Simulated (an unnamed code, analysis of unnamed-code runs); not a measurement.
# KSbO3 (R-3): a line between two O sites for an added hole

Question: does an added hole stay on the O atom where it is started in KSbO3 (R-3), and if so, how high is the barrier for a hop to another O site nearby? Model: a cell of 80 host atoms.

Method: plane-wave PAW DFT, PBEsol+U; relaxation of all atoms of a supercell at fixed charge in a uniform background; PAW set soft_1, in the unnamed code.

### 1. The starting structure

The cell holds 80 atoms: 16 K, 16 Sb and 48 O. Cell: a = 13.666 Å, b = 13.666 Å, c = 13.666 Å, α = 46.7°, β = 46.7°, γ = 46.7°. It derives from KSbO3 (space group R-3). Nearest the centre at fractional (0.500, 0.500, 0.250): O28 at 1.28 Å, O47 at 1.28 Å, Sb4 at 1.56 Å, Sb63 at 1.56 Å, O25 at 2.71 Å, O46 at 2.71 Å, O50 at 2.75 Å, O29 at 2.75 Å.

Hubbard terms: O p 6.0 eV. They were chosen, not fitted, to curb self-interaction in the shells named, the trial site's among them. The two sites are O28 and O47. The cell's shortest repeat is 10.8 Å.

### 2. The cell without the carrier

The neutral cell is relaxed first, from small random displacements, so that bond lengths and moments with the carrier can be set beside those of a relaxed cell without it.

neutral.relax/input.yaml

```yaml
crystal:
  lattice:
    - [5.41487462, 3.12627935, 12.15210168]
    - [-5.41487462, 3.12627935, 12.15210168]
    - [0.0, -6.2525586, 12.15210171]
  atoms:
    - { symbol: K, position: [0.320219, 0.320219, 0.320219] }
    - { symbol: K, position: [0.179781, 0.179781, 0.179781] }
    - { symbol: Sb, position: [0.081944, 0.081944, 0.081944] }
    - { symbol: Sb, position: [0.418056, 0.418056, 0.418056] }
    - { symbol: O, position: [0.221092, 0.017981, 0.416283] }
    - { symbol: O, position: [0.278908, 0.482019, 0.083717] }
    - { symbol: O, position: [0.017981, 0.416283, 0.221092] }
    - { symbol: O, position: [0.482019, 0.083717, 0.278908] }
    - { symbol: O, position: [0.416283, 0.221092, 0.017981] }
    - { symbol: O, position: [0.083717, 0.278908, 0.482019] }
    - { symbol: K, position: [0.320219, 0.320219, 0.820219] }
    - { symbol: K, position: [0.179781, 0.179781, 0.679781] }
    - { symbol: Sb, position: [0.081944, 0.081944, 0.581944] }
    - { symbol: Sb, position: [0.418056, 0.418056, 0.918056] }
    - { symbol: O, position: [0.221092, 0.017981, 0.916283] }
    - { symbol: O, position: [0.278908, 0.482019, 0.583717] }
    - { symbol: O, position: [0.017981, 0.416283, 0.721092] }
    - { symbol: O, position: [0.482019, 0.083717, 0.778908] }
    - { symbol: O, position: [0.416283, 0.221092, 0.517981] }
    - { symbol: O, position: [0.083717, 0.278908, 0.982019] }
    - { symbol: K, position: [0.320219, 0.820219, 0.320219] }
    - { symbol: K, position: [0.179781, 0.679781, 0.179781] }
    - { symbol: Sb, position: [0.081944, 0.581944, 0.081944] }
    - { symbol: Sb, position: [0.418056, 0.918056, 0.418056] }
    - { symbol: O, position: [0.221092, 0.517981, 0.416283] }
    - { symbol: O, position: [0.278908, 0.982019, 0.083717] }
    - { symbol: O, position: [0.017981, 0.916283, 0.221092] }
    - { symbol: O, position: [0.482019, 0.583717, 0.278908] }
    - { symbol: O, position: [0.416283, 0.721092, 0.017981] }
    - { symbol: O, position: [0.083717, 0.778908, 0.482019] }
    - { symbol: K, position: [0.320219, 0.820219, 0.820219] }
    - { symbol: K, position: [0.179781, 0.679781, 0.679781] }
    - { symbol: Sb, position: [0.081944, 0.581944, 0.581944] }
    - { symbol: Sb, position: [0.418056, 0.918056, 0.918056] }
    - { symbol: O, position: [0.221092, 0.517981, 0.916283] }
    - { symbol: O, position: [0.278908, 0.982019, 0.583717] }
    - { symbol: O, position: [0.017981, 0.916283, 0.721092] }
    - { symbol: O, position: [0.482019, 0.583717, 0.778908] }
    - { symbol: O, position: [0.416283, 0.721092, 0.517981] }
    - { symbol: O, position: [0.083717, 0.778908, 0.982019] }
    - { symbol: K, position: [0.820219, 0.320219, 0.320219] }
    - { symbol: K, position: [0.679781, 0.179781, 0.179781] }
    - { symbol: Sb, position: [0.581944, 0.081944, 0.081944] }
    - { symbol: Sb, position: [0.918056, 0.418056, 0.418056] }
    - { symbol: O, position: [0.721092, 0.017981, 0.416283] }
    - { symbol: O, position: [0.778908, 0.482019, 0.083717] }
    - { symbol: O, position: [0.517981, 0.416283, 0.221092] }
    - { symbol: O, position: [0.982019, 0.083717, 0.278908] }
    - { symbol: O, position: [0.916283, 0.221092, 0.017981] }
    - { symbol: O, position: [0.583717, 0.278908, 0.482019] }
    - { symbol: K, position: [0.820219, 0.320219, 0.820219] }
    - { symbol: K, position: [0.679781, 0.179781, 0.679781] }
    - { symbol: Sb, position: [0.581944, 0.081944, 0.581944] }
    - { symbol: Sb, position: [0.918056, 0.418056, 0.918056] }
    - { symbol: O, position: [0.721092, 0.017981, 0.916283] }
    - { symbol: O, position: [0.778908, 0.482019, 0.583717] }
    - { symbol: O, position: [0.517981, 0.416283, 0.721092] }
    - { symbol: O, position: [0.982019, 0.083717, 0.778908] }
    - { symbol: O, position: [0.916283, 0.221092, 0.517981] }
    - { symbol: O, position: [0.583717, 0.278908, 0.982019] }
    - { symbol: K, position: [0.820219, 0.820219, 0.320219] }
    - { symbol: K, position: [0.679781, 0.679781, 0.179781] }
    - { symbol: Sb, position: [0.581944, 0.581944, 0.081944] }
    - { symbol: Sb, position: [0.918056, 0.918056, 0.418056] }
    - { symbol: O, position: [0.721092, 0.517981, 0.416283] }
    - { symbol: O, position: [0.778908, 0.982019, 0.083717] }
    - { symbol: O, position: [0.517981, 0.916283, 0.221092] }
    - { symbol: O, position: [0.982019, 0.583717, 0.278908] }
    - { symbol: O, position: [0.916283, 0.721092, 0.017981] }
    - { symbol: O, position: [0.583717, 0.778908, 0.482019] }
    - { symbol: K, position: [0.820219, 0.820219, 0.820219] }
    - { symbol: K, position: [0.679781, 0.679781, 0.679781] }
    - { symbol: Sb, position: [0.581944, 0.581944, 0.581944] }
    - { symbol: Sb, position: [0.918056, 0.918056, 0.918056] }
    - { symbol: O, position: [0.721092, 0.517981, 0.916283] }
    - { symbol: O, position: [0.778908, 0.982019, 0.583717] }
    - { symbol: O, position: [0.517981, 0.916283, 0.721092] }
    - { symbol: O, position: [0.982019, 0.583717, 0.778908] }
    - { symbol: O, position: [0.916283, 0.721092, 0.517981] }
    - { symbol: O, position: [0.583717, 0.778908, 0.982019] }
basis:
  ecutwfc: 420
  xc_grid: 2
hamiltonian:
  xc: pbesol
  hubbard:
    sites: [{ species: O, l: p, u_eff: 6.0 }]
    projectors: ortho-atomic
  pseudopotentials: { kind: paw, paw: { folder: soft_1 }, xc_functional: pbe }
kpoints:
  mp_grid: { grid: [1, 1, 1] }
scf:
  occupations: { method: fermi_dirac, width: 0.01 }
  max_iter: 120
  lower_state_search: "off"
output:
  forces: true
relax:
  f_tol: 0.02
  max_steps: 70
  random_displacement: { amplitude: 0.04, seed: 2070 }
checkpoint:
  write: "../neutral.relax.run"
  compress: false
  write_wavefunctions: true
  write_every: 100000
```

Started as:

```console
$ dft run input.yaml --threads 4 --pin off --max-ram 17899MiB --backend cpu --events-out ev --progress --plain --runs-dir out
```

Numbers of over 12 decimals in the logs are rounded to 6 here.

What it wrote:

```text
[... repeated set-up lines and file paths are left out, and long positions are rounded to six places ...]
Engine: dft, x86_64-unknown-linux-gnu
Pseudopotentials: kind: paw
Pseudopotential: K, paw, valence charge 9, recommended cutoff 420 eV (normal), soft_1/K.paw
Pseudopotential: Sb, paw, valence charge 15, recommended cutoff 420 eV (normal), soft_1/Sb.paw
Pseudopotential: O, paw, valence charge 6, recommended cutoff 420 eV (normal), soft_1/O.paw
Functional definition: PBEsol
  exchange = pbesol_x
  correlation = pbesol_c
Crystal: 80 atoms, lattice volume = 1234.295 Å³
Basis set: ecut = 420 eV, 24083 PW (Γ), exchange–correlation on 192×192×192 points (8 copies of the dense FFT grid, shifted against one another)
Bands: 416, of which v1, the nominal top of the filled ones, is band 336 counted from 1 (335 counted from 0)
Symmetry: 1 space group operations
k-points: 1
Non-local potential: K, projectors of the file, l = 0: 3, l = 1: 2, l = 2: 2
Non-local potential: Sb, projectors of the file, l = 0: 2, l = 1: 2, l = 2: 2, l = 3: 1
Non-local potential: O, projectors of the file, l = 0: 2, l = 1: 2, l = 2: 1
PAW form: soft (Blöchl's): semilocal exchange-correlation on the pseudo side does not see the compensation charge
PAW frozen core: K, regenerated for the run's functional, and the local potential with it (the file was generated under x = pbe(κ = 0.804, μ = 0.219515), c = pbe(β = 0.066725))
PAW frozen core: Sb, regenerated for the run's functional, and the local potential with it (the file was generated under x = pbe(κ = 0.804, μ = 0.219515), c = pbe(β = 0.066725))
[...]
atom  25  O      0.00028008     0.00100876     0.00086365
  [... 2 atoms left out ...]
  atom  28  O     -0.00116723    -0.00001253    -0.00061791
  atom  29  O     -0.00121273    -0.00003293     0.00057462
  [... 16 atoms left out ...]
  atom  46  O     -0.00079056    -0.00118517    -0.00016788
  atom  47  O      0.00051048     0.00046497     0.00031527
  [... 2 atoms left out ...]
  atom  50  O      0.00074859     0.00067464    -0.00112209
  [... 12 atoms left out ...]
  atom  63  Sb    -0.00017395    -0.00045316    -0.00190607
  [... 16 atoms left out ...]
  atom  80  O      0.00173273    -0.00000976     0.00004550
  max |Σ_I F_I| component: 1.01e-4 eV/Å
--- Band table (eV) ---
  k-point 0: bands = ["-22.9894", "-22.9894", "-22.9894", "-22.9892", [... 408 left out ...] "15.2369", "15.2370", "15.5207", "15.5208"]
Occupation matrices written to <dir>
--- Relaxed structure (5 steps of the walk, 5 accepted, 0 SCFs on fresh bases) ---
  F+E_penalty+E_count = -153617.77207430 eV   max|allowed force component| = 4.109e-3 eV/Å
  atoms:
    - { symbol: K, position: [0.320071, 0.320229, 0.319326] }
    - { symbol: K, position: [0.180277, 0.180428, 0.179574] }
    [... 1 atom left out ...]
    - { symbol: Sb, position: [0.418225, 0.418266, 0.417487] }
    [... 14 atoms left out ...]
    - { symbol: O, position: [0.418076, 0.222781, 0.519231] }
    [... 5 atoms left out ...]
    - { symbol: O, position: [0.222738, 0.520018, 0.417328] }
    [... 2 atoms left out ...]
    - { symbol: O, position: [0.480497, 0.582392, 0.276963] }
    - { symbol: O, position: [0.418069, 0.722765, 0.019257] }
    [... 16 atoms left out ...]
    - { symbol: O, position: [0.777714, 0.480541, 0.081584] }
    - { symbol: O, position: [0.519977, 0.418117, 0.222013] }
    [... 2 atoms left out ...]
    - { symbol: O, position: [0.582332, 0.277742, 0.479771] }
    [... 12 atoms left out ...]
    - { symbol: Sb, position: [0.582217, 0.582262, 0.081479] }
    [... 16 atoms left out ...]
    - { symbol: O, position: [0.582335, 0.777763, 0.979732] }
[key lines of the parts left out:]
SCF converged after 7 iterations
Free energy (F): -153617.772074 eV
Fermi energy:    5.815152 eV
```

Wall time 70 s (4 threads of Intel Xeon Platinum 8259CL at 2.50GHz (Skylake/Cascade Lake), shared host); peak memory 2.1 GiB; 4.2 min of CPU time.

The largest displacement from an ideal site is 0.058 Å.

[end of part 1 of 3]

[Logs are printed without paths, hosts, clocks, repeated set-up lines and the standing remarks that a program may print on its own settings, such as how far it seeks lower states.]

[Hosts, paths, dates, database ids (printed as entryN), source tags and the programs' standing remarks are cut or masked in the printed files.]
